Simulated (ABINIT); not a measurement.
# Te2Mo (P6_3/mmc): a self-consistent loop beyond G0W0, cycle by cycle, part 2 of 3

Aim: iterate the self-energy on Te2Mo (P6_3/mmc) and follow the gap from cycle to cycle.

ABINIT 10.8.3; PBE and many-body steps on it, plane waves. Known limits of the many-body steps: not at the basis limit; no spin-orbit coupling; coarse k mesh.

So far. Step 4 (G0W0): The gap on the mesh goes from 0.97 eV to 1.44 eV, a correction of +0.46 eV. Step 5 (QSGW, cycle 1): Against G0W0 in ABINIT (3×3×1 mesh, 175 bands, screening to 108.8 eV, Godby-Needs plasmon pole), the gap moves by −0.049 eV.

**6. Screening, 3×3×1 mesh, 175 bands, screening to 108.8 eV**

This step: RPA screening on PBE, plane waves, norm-conserving pseudopotentials.

Contents of run.abi:

```
acell 3*1.0 Angstrom
rprim 
  3.518200000003 -0.000000000001 0.000000000000
  -1.759100000001 3.046850575598 0.000000000000
  0.000000000000 0.000000000000 13.973600000000
ntypat 2
znucl 52 42
natom 6
typat 1 1 1 1 2 2
xred 
  0.333333333333 0.666666666667 0.621000000000
  0.666666666667 0.333333333333 0.121000000000
  0.333333333333 0.666666666667 0.879000000000
  0.666666666667 0.333333333333 0.379000000000
  0.333333333333 0.666666666667 0.250000000000
  0.666666666667 0.333333333333 0.750000000000
pp_dirpath "pseudos"
pseudos "Te.upf, Mo.upf"
ecut 39
ngkpt 3 3 1
nshiftk 1
shiftk 0 0 0
kptopt 1
chksymbreak 0
istwfk *1
occopt 1
irdwfk 1
optdriver 3
nband 175
ecuteps 4
inclvkb 2
awtr 1
symchi 1
gwcalctyp 28
mbpt_sciss 0.472 eV
nqptdm 1
qptdm 
  0 0 0
indata_prefix "in"
outdata_prefix "out"
tmpdata_prefix "tmp"
```

Command:

```bash
$ OMP_NUM_THREADS=1 mpirun -n 4 abinit run.abi > log
```

The log of the run:

```text
.Version 10.8.3 of ABINIT. v10.8.2 released Aug 2026.

 Symmetries : space group P6_3/m m c (#194); Bravais hP (primitive hexag.)
[... echo of the input left out ...]
== DATASET  1 ==================================================================
-   mpi_nproc: 4, omp_nthreads: 1 (-1 if OMP is not activated)

--- !DatasetInfo
iteration_state: {dtset: 1, }
dimensions: {natom: 6, nkpt: 3, mband: 175, nsppol: 1, nspinor: 1, nspden: 1, mpw: 11799, }
cutoff_energies: {ecut:  39.0, pawecutdg:  -1.0, }
electrons: {nelect:   1.24000000E+02, charge:   0.00000000E+00, occopt:   1.00000000E+00, tsmear:   1.00000000E-02, }

 SCREENING: Calculation of the susceptibility and dielectric matrices

 Based on a program developped by R.W. Godby, V. Olevano, G. Onida, and L. Reining.
 Incorporated in ABINIT by V. Olevano, G.-M. Rignanese, and M. Torrent.
.Using double precision arithmetic ; gwpc =  8

[... cell and pseudopotentials left out ...]
--------------------------------------------------------------------------------

 ==== K-mesh for the wavefunctions ====
 Number of points in the irreducible wedge :     3
[... list of points left out ...]
 Together with 24 symmetry operations and time-reversal symmetry
 yields     9 points in the full Brillouin Zone.

 ==== Q-mesh for the screening function ====
 Number of points in the irreducible wedge :     3
[... list of points left out ...]
 Together with 24 symmetry operations and time-reversal symmetry
 yields     9 points in the full Brillouin Zone.

 setmesh: FFT mesh size selected  =    24x   24x  100
          total number of points  =        57600

 vcoul_init : cutoff-mode = AUXILIARY_FUNCTION
 q-points for optical limit:   1
     1)      0.000010    0.000020    0.000030

 Dielectric matrix will be calculated only for some
 selected q points provided by the user through the input variables
 nqptdm and qptdm

- screening: taking advantage of time-reversal symmetry
- Maximum band index for partially occupied states nbvw = 62
- Remaining bands to be divided among processors   nbcw = 113
- Number of bands treated by each node ~28

 rdqps: reading QP wavefunctions of the previous step
        looking for file in_QPS
 file not found, 1st iteration initialized with KS eigenelements

 screening : performing a first self-consistency
 update of the energies in W by a scissor operator
 applying a scissor operator of [eV] :   0.472

 Number of electrons calculated from density =  124.0000; Expected =  124.0000
 average of density, n =  0.122672
 r_s =    1.2485
 omega_plasma =   33.7853 [eV]

 calculating chi0 at frequencies [eV] :
  1    0.000000E+00    0.000000E+00
  2    0.000000E+00    3.378533E+01

--------------------------------------------------------------------------------
  q-point number  1        q = ( 0.000000, 0.000000, 0.000000) [r.l.u.]
--------------------------------------------------------------------------------
[... chi0 elements left out ...]
 For q-point:  0.000010 0.000020 0.000030
  dielectric constant =  16.9937
  dielectric constant without local fields =  18.7137

  Average fulfillment of the sum rule on Im[epsilon] for q-point    1 :     57.81  [%]
[... wings left out ...]
== END DATASET(S) ==============================================================
================================================================================

 -outvars: echo values of variables after computation  --------
           etotal      0.0000000000E+00
            nband         175
             nkpt           3
          spgroup         194
 [... the other variables as echoed above ...]

 Calculation completed.
```

Elapsed: 2 min, on 4 MPI ranks of Intel Xeon 6975P-C (Granite Rapids), shared host; peak memory 2.1 GiB.

Numbers from this step:

```
ε∞ with local fields, on this mesh, along the program's q direction : 16.99
the same without local fields                                       : 18.71
plasma frequency                                                    : 33.79 eV
plane waves in the screening matrix                                 : 341
```

This screening uses the functional's bands under a rigid shift, the mean opening of the cycle before.

**7. Screening, 3×3×1 mesh, 175 bands, screening to 108.8 eV**

This step: RPA screening on PBE from quasiparticle energies and orbitals, plane waves, norm-conserving pseudopotentials.

run.abi: that of step 6 with these lines changed.

```diff
@@ -33,7 +33,8 @@
 symchi 1
+irdqps 1
 gwcalctyp 28
-mbpt_sciss 0.472 eV
-nqptdm 1
+nqptdm 2
 qptdm 
-  0 0 0
+  0.3333333333 0.0000000000 0.0000000000
+  0.3333333333 0.3333333333 0.0000000000
 indata_prefix "in"
```

Contents of mrgscr.stdin:

```
2
merged
q0_SCR
out_SCR
1
```

Command:

```bash
$ OMP_NUM_THREADS=1 mpirun -n 4 abinit run.abi > log; mrgscr < mrgscr.stdin
```

The log of the run:

```text
.Version 10.8.3 of ABINIT. v10.8.2 released Aug 2026.

 Symmetries : space group P6_3/m m c (#194); Bravais hP (primitive hexag.)
[... echo of the input left out ...]
== DATASET  1 ==================================================================
-   mpi_nproc: 4, omp_nthreads: 1 (-1 if OMP is not activated)

--- !DatasetInfo
iteration_state: {dtset: 1, }
dimensions: {natom: 6, nkpt: 3, mband: 175, nsppol: 1, nspinor: 1, nspden: 1, mpw: 11799, }
cutoff_energies: {ecut:  39.0, pawecutdg:  -1.0, }
[...]
q-point number  2        q = ( 0.333333, 0.333333, 0.000000) [r.l.u.]
--------------------------------------------------------------------------------
[... chi0 elements left out ...]
  Average fulfillment of the sum rule on Im[epsilon] for q-point    3 :     49.57  [%]

== END DATASET(S) ==============================================================
================================================================================

 -outvars: echo values of variables after computation  --------
           etotal      0.0000000000E+00
            nband         175
             nkpt           3
          spgroup         194
 [... the other variables as echoed above ...]

 Calculation completed.
```

Run time: 26 s. Hardware: 4 MPI ranks; peak memory 1.6 GiB; 1.7 min of CPU time.

This step gave:

| Item | Value |
| --- | --- |
| plasma frequency | 33.79 eV |
| plane waves in the screening matrix | 341 |

This screening reads the quasiparticle levels of the cycle before.

**8. QSGW, cycle 2**

The corrected levels of the last cycle go back in.

This step: QSGW on PBE, plane waves, norm-conserving pseudopotentials.

run.abi: that of step 7 with these lines changed.

```diff
@@ -27,14 +27,21 @@
 irdwfk 1
-optdriver 3
+optdriver 4
 nband 175
-ecuteps 4
-inclvkb 2
-awtr 1
-symchi 1
-irdqps 1
 gwcalctyp 28
-nqptdm 2
-qptdm 
+ecutsigx 39
+symsigma 0
+nkptgw 3
+kptgw 
+  0.0000000000 0.0000000000 0.0000000000
   0.3333333333 0.0000000000 0.0000000000
   0.3333333333 0.3333333333 0.0000000000
+bdgw 
+  49 68
+  49 68
+  49 68
+ecuteps 4
+irdscr 1
+ppmodel 1
+irdqps 1
+rhoqpmix 0.3
 indata_prefix "in"
```

Command:

```bash
$ OMP_NUM_THREADS=1 mpirun -n 4 abinit run.abi > log
```

The log of the run:

```text
.Version 10.8.3 of ABINIT. v10.8.2 released Aug 2026.

 Symmetries : space group P6_3/m m c (#194); Bravais hP (primitive hexag.)
[... echo of the input left out ...]
== DATASET  1 ==================================================================
-   mpi_nproc: 4, omp_nthreads: 1 (-1 if OMP is not activated)

--- !DatasetInfo
iteration_state: {dtset: 1, }
dimensions: {natom: 6, nkpt: 3, mband: 175, nsppol: 1, nspinor: 1, nspden: 1, mpw: 11799, }
cutoff_energies: {ecut:  39.0, pawecutdg:  -1.0, }
[...]
Convergence of QP corrections
 >>>>> For spin  1 <<<<<
.  kptgw no:  1; Maximum DeltaE = (   0.000   0.000) for band index:  6
.  kptgw no:  2; Maximum DeltaE = (   0.000   0.000) for band index: 16
.  kptgw no:  3; Maximum DeltaE = (  -0.514  -0.000) for band index: 16

== END DATASET(S) ==============================================================
================================================================================

 -outvars: echo values of variables after computation  --------
           etotal      0.0000000000E+00
            nband         175
             nkpt           3
          spgroup         194
 [... the other variables as echoed above ...]

 Calculation completed.
```

It took 80 s on 4 MPI ranks; peak memory 2.2 GiB.

This step gave:

- quasiparticle gap on the points computed: 1.235 eV
- gap of the density functional on the mesh: 0.9744 eV
- k of the valence top: 0, 0, 0
- k of the conduction bottom: 0.3333, 0.3333, 0
- least direct quasiparticle gap on the computed points: 1.5 eV

Against the cycle before, the gap moves by −0.154 eV.

**9. Screening, 3×3×1 mesh, 175 bands, screening to 108.8 eV**

This step: RPA screening on PBE, plane waves, norm-conserving pseudopotentials.

run.abi: that of step 8 with these lines changed.

```diff
@@ -27,21 +27,13 @@
 irdwfk 1
-optdriver 4
+optdriver 3
 nband 175
+ecuteps 4
+inclvkb 2
+awtr 1
+symchi 1
 gwcalctyp 28
-ecutsigx 39
-symsigma 0
-nkptgw 3
-kptgw 
-  0.0000000000 0.0000000000 0.0000000000
-  0.3333333333 0.0000000000 0.0000000000
-  0.3333333333 0.3333333333 0.0000000000
-bdgw 
-  49 68
-  49 68
-  49 68
-ecuteps 4
-irdscr 1
-ppmodel 1
-irdqps 1
-rhoqpmix 0.3
+mbpt_sciss 0.525 eV
+nqptdm 1
+qptdm 
+  0 0 0
 indata_prefix "in"
```

The log of the run:

```text
.Version 10.8.3 of ABINIT. v10.8.2 released Aug 2026.

 Symmetries : space group P6_3/m m c (#194); Bravais hP (primitive hexag.)
[... echo of the input left out ...]
== DATASET  1 ==================================================================
-   mpi_nproc: 4, omp_nthreads: 1 (-1 if OMP is not activated)

--- !DatasetInfo
iteration_state: {dtset: 1, }
dimensions: {natom: 6, nkpt: 3, mband: 175, nsppol: 1, nspinor: 1, nspden: 1, mpw: 11799, }
cutoff_energies: {ecut:  39.0, pawecutdg:  -1.0, }
[...]
[... chi0 elements left out ...]
 For q-point:  0.000010 0.000020 0.000030
  dielectric constant =  16.6930
  dielectric constant without local fields =  18.3511

  Average fulfillment of the sum rule on Im[epsilon] for q-point    1 :     58.00  [%]
[... wings left out ...]
== END DATASET(S) ==============================================================
================================================================================

 -outvars: echo values of variables after computation  --------
           etotal      0.0000000000E+00
            nband         175
             nkpt           3
          spgroup         194
 [... the other variables as echoed above ...]

 Calculation completed.
```

Elapsed: 2 min, on 4 MPI ranks; peak memory 2.1 GiB.

Numbers from this step:

```yaml
eps_infinity_with_local_fields_on_this_mesh_along_the_program_s_q_direction: 16.69
the_same_without_local_fields: 18.35
plasma_frequency: 33.79 eV
plane_waves_in_the_screening_matrix: 341
```

This screening uses the functional's bands under a rigid shift, the mean opening of the cycle before.

**10. Screening, 3×3×1 mesh, 175 bands, screening to 108.8 eV**

This step: RPA screening on PBE from quasiparticle energies and orbitals, plane waves, norm-conserving pseudopotentials.

run.abi: that of step 9 with these lines changed.

```diff
@@ -33,7 +33,8 @@
 symchi 1
+irdqps 1
 gwcalctyp 28
-mbpt_sciss 0.525 eV
-nqptdm 1
+nqptdm 2
 qptdm 
-  0 0 0
+  0.3333333333 0.0000000000 0.0000000000
+  0.3333333333 0.3333333333 0.0000000000
 indata_prefix "in"
```

mrgscr.stdin is that of step 7.

Command:

```bash
$ OMP_NUM_THREADS=1 mpirun -n 4 abinit run.abi > log; mrgscr < mrgscr.stdin
```

The log of the run:

```text
.Version 10.8.3 of ABINIT. v10.8.2 released Aug 2026.

 Symmetries : space group P6_3/m m c (#194); Bravais hP (primitive hexag.)
[... echo of the input left out ...]
== DATASET  1 ==================================================================
-   mpi_nproc: 4, omp_nthreads: 1 (-1 if OMP is not activated)

--- !DatasetInfo
iteration_state: {dtset: 1, }
dimensions: {natom: 6, nkpt: 3, mband: 175, nsppol: 1, nspinor: 1, nspden: 1, mpw: 11799, }
cutoff_energies: {ecut:  39.0, pawecutdg:  -1.0, }
[...]
q-point number  2        q = ( 0.333333, 0.333333, 0.000000) [r.l.u.]
--------------------------------------------------------------------------------
[... chi0 elements left out ...]
  Average fulfillment of the sum rule on Im[epsilon] for q-point    3 :     49.65  [%]

== END DATASET(S) ==============================================================
================================================================================

 -outvars: echo values of variables after computation  --------
           etotal      0.0000000000E+00
            nband         175
             nkpt           3
          spgroup         194
 [... the other variables as echoed above ...]

 Calculation completed.
```

It took 27 s on 4 MPI ranks; peak memory 1.6 GiB; 1.8 min of CPU time.

Numbers from this step:

```
plasma frequency                    : 33.79 eV
plane waves in the screening matrix : 341
```

This screening reads the quasiparticle levels of the cycle before.

**11. QSGW, cycle 3**

This step: QSGW on PBE, plane waves, norm-conserving pseudopotentials.

run.abi: that of step 10 with these lines changed.

```diff
@@ -27,14 +27,21 @@
 irdwfk 1
-optdriver 3
+optdriver 4
 nband 175
-ecuteps 4
-inclvkb 2
-awtr 1
-symchi 1
-irdqps 1
 gwcalctyp 28
-nqptdm 2
-qptdm 
+ecutsigx 39
+symsigma 0
+nkptgw 3
+kptgw 
+  0.0000000000 0.0000000000 0.0000000000
   0.3333333333 0.0000000000 0.0000000000
   0.3333333333 0.3333333333 0.0000000000
+bdgw 
+  49 68
+  49 68
+  49 68
+ecuteps 4
+irdscr 1
+ppmodel 1
+irdqps 1
+rhoqpmix 0.3
 indata_prefix "in"
```

Command:

```bash
$ OMP_NUM_THREADS=1 mpirun -n 4 abinit run.abi > log
```

The log of the run:

```text
.Version 10.8.3 of ABINIT. v10.8.2 released Aug 2026.

 Symmetries : space group P6_3/m m c (#194); Bravais hP (primitive hexag.)
[... echo of the input left out ...]
== DATASET  1 ==================================================================
-   mpi_nproc: 4, omp_nthreads: 1 (-1 if OMP is not activated)

--- !DatasetInfo
iteration_state: {dtset: 1, }
dimensions: {natom: 6, nkpt: 3, mband: 175, nsppol: 1, nspinor: 1, nspden: 1, mpw: 11799, }
cutoff_energies: {ecut:  39.0, pawecutdg:  -1.0, }
[...]
Convergence of QP corrections
 >>>>> For spin  1 <<<<<
.  kptgw no:  1; Maximum DeltaE = (   0.000   0.000) for band index: 11
.  kptgw no:  2; Maximum DeltaE = (   0.000   0.000) for band index: 18
.  kptgw no:  3; Maximum DeltaE = (   0.056   0.000) for band index: 16

== END DATASET(S) ==============================================================
================================================================================

 -outvars: echo values of variables after computation  --------
           etotal      0.0000000000E+00
            nband         175
             nkpt           3
          spgroup         194
 [... the other variables as echoed above ...]

 Calculation completed.
```

Elapsed: 81 s, on 4 MPI ranks; peak memory 2.2 GiB.

Numbers from this step:

| Quantity | Value |
| --- | --- |
| quasiparticle gap on the points computed | 1.325 eV |
| gap of the density functional on the mesh | 0.9744 eV |
| k of the valence top | 0, 0, 0 |
| k of the conduction bottom | 0.3333, 0.3333, 0 |
| least direct quasiparticle gap on the computed points | 1.533 eV |

Against the cycle before, the gap moves by +0.090 eV.

**12. Screening, 3×3×1 mesh, 175 bands, screening to 108.8 eV**

This step: RPA screening on PBE, plane waves, norm-conserving pseudopotentials.

run.abi: that of step 11 with these lines changed.

```diff
@@ -27,21 +27,13 @@
 irdwfk 1
-optdriver 4
+optdriver 3
 nband 175
+ecuteps 4
+inclvkb 2
+awtr 1
+symchi 1
 gwcalctyp 28
-ecutsigx 39
-symsigma 0
-nkptgw 3
-kptgw 
-  0.0000000000 0.0000000000 0.0000000000
-  0.3333333333 0.0000000000 0.0000000000
-  0.3333333333 0.3333333333 0.0000000000
-bdgw 
-  49 68
-  49 68
-  49 68
-ecuteps 4
-irdscr 1
-ppmodel 1
-irdqps 1
-rhoqpmix 0.3
+mbpt_sciss 0.541 eV
+nqptdm 1
+qptdm 
+  0 0 0
 indata_prefix "in"
```

The log of the run:

```text
.Version 10.8.3 of ABINIT. v10.8.2 released Aug 2026.

 Symmetries : space group P6_3/m m c (#194); Bravais hP (primitive hexag.)
[... echo of the input left out ...]
== DATASET  1 ==================================================================
-   mpi_nproc: 4, omp_nthreads: 1 (-1 if OMP is not activated)

--- !DatasetInfo
iteration_state: {dtset: 1, }
dimensions: {natom: 6, nkpt: 3, mband: 175, nsppol: 1, nspinor: 1, nspden: 1, mpw: 11799, }
cutoff_energies: {ecut:  39.0, pawecutdg:  -1.0, }
[...]
[... chi0 elements left out ...]
 For q-point:  0.000010 0.000020 0.000030
  dielectric constant =  16.6049
  dielectric constant without local fields =  18.2453

  Average fulfillment of the sum rule on Im[epsilon] for q-point    1 :     58.05  [%]
[... wings left out ...]
== END DATASET(S) ==============================================================
================================================================================

 -outvars: echo values of variables after computation  --------
           etotal      0.0000000000E+00
            nband         175
             nkpt           3
          spgroup         194
 [... the other variables as echoed above ...]

 Calculation completed.
```

The job ended after 2 min (4 MPI ranks; peak memory 2 GiB; 8 min of CPU time).

This step gave:

```
ε∞ with local fields, on this mesh, along the program's q direction : 16.60
the same without local fields                                       : 18.25
plasma frequency                                                    : 33.79 eV
plane waves in the screening matrix                                 : 341
```

This screening uses the functional's bands under a rigid shift, the mean opening of the cycle before.

**13. Screening, 3×3×1 mesh, 175 bands, screening to 108.8 eV**

This step: RPA screening on PBE from quasiparticle energies and orbitals, plane waves, norm-conserving pseudopotentials.

run.abi: that of step 12 with these lines changed.

```diff
@@ -33,7 +33,8 @@
 symchi 1
+irdqps 1
 gwcalctyp 28
-mbpt_sciss 0.541 eV
-nqptdm 1
+nqptdm 2
 qptdm 
-  0 0 0
+  0.3333333333 0.0000000000 0.0000000000
+  0.3333333333 0.3333333333 0.0000000000
 indata_prefix "in"
```

mrgscr.stdin is that of step 10.

Command:

```bash
$ OMP_NUM_THREADS=1 mpirun -n 4 abinit run.abi > log; mrgscr < mrgscr.stdin
```

The log of the run:

```text
.Version 10.8.3 of ABINIT. v10.8.2 released Aug 2026.

 Symmetries : space group P6_3/m m c (#194); Bravais hP (primitive hexag.)
[... echo of the input left out ...]
== DATASET  1 ==================================================================
-   mpi_nproc: 4, omp_nthreads: 1 (-1 if OMP is not activated)

--- !DatasetInfo
iteration_state: {dtset: 1, }
dimensions: {natom: 6, nkpt: 3, mband: 175, nsppol: 1, nspinor: 1, nspden: 1, mpw: 11799, }
cutoff_energies: {ecut:  39.0, pawecutdg:  -1.0, }
[...]
q-point number  2        q = ( 0.333333, 0.333333, 0.000000) [r.l.u.]
--------------------------------------------------------------------------------
[... chi0 elements left out ...]
  Average fulfillment of the sum rule on Im[epsilon] for q-point    3 :     49.59  [%]

== END DATASET(S) ==============================================================
================================================================================

 -outvars: echo values of variables after computation  --------
           etotal      0.0000000000E+00
            nband         175
             nkpt           3
          spgroup         194
 [... the other variables as echoed above ...]

 Calculation completed.
```

The job ended after 27 s (4 MPI ranks; peak memory 1.6 GiB).

This step gave:

| Property | Result |
| --- | --- |
| plasma frequency | 33.79 eV |
| plane waves in the screening matrix | 341 |

This screening reads the quasiparticle levels of the cycle before.

(Part 2 of 3 ends here.)

[Paths, hosts, dates, memory and timing lines, banners, echoed tables and standing remarks are left out of the program output.]

[Logs are printed without paths, hosts, clocks, repeated set-up lines and the standing remarks that a program may print on its own settings, such as how far it seeks lower states.]

[Runs of the session that timed out or met a known fault of the program may be left out.]

[Hosts, paths, dates, database ids (printed as entryN), source tags and the programs' standing remarks are cut or masked in the printed files.]

[G0W0 gaps are taken among the corrected bands and points alone; a level outside them can change the order at an edge.]

[Where the unnamed code stands beside ABINIT at settings called matched, ABINIT's density can come from a denser mesh and the files from another edition; pairs whose starting gaps differed by over 0.03 eV were left out, so agreement reads better than it is.]
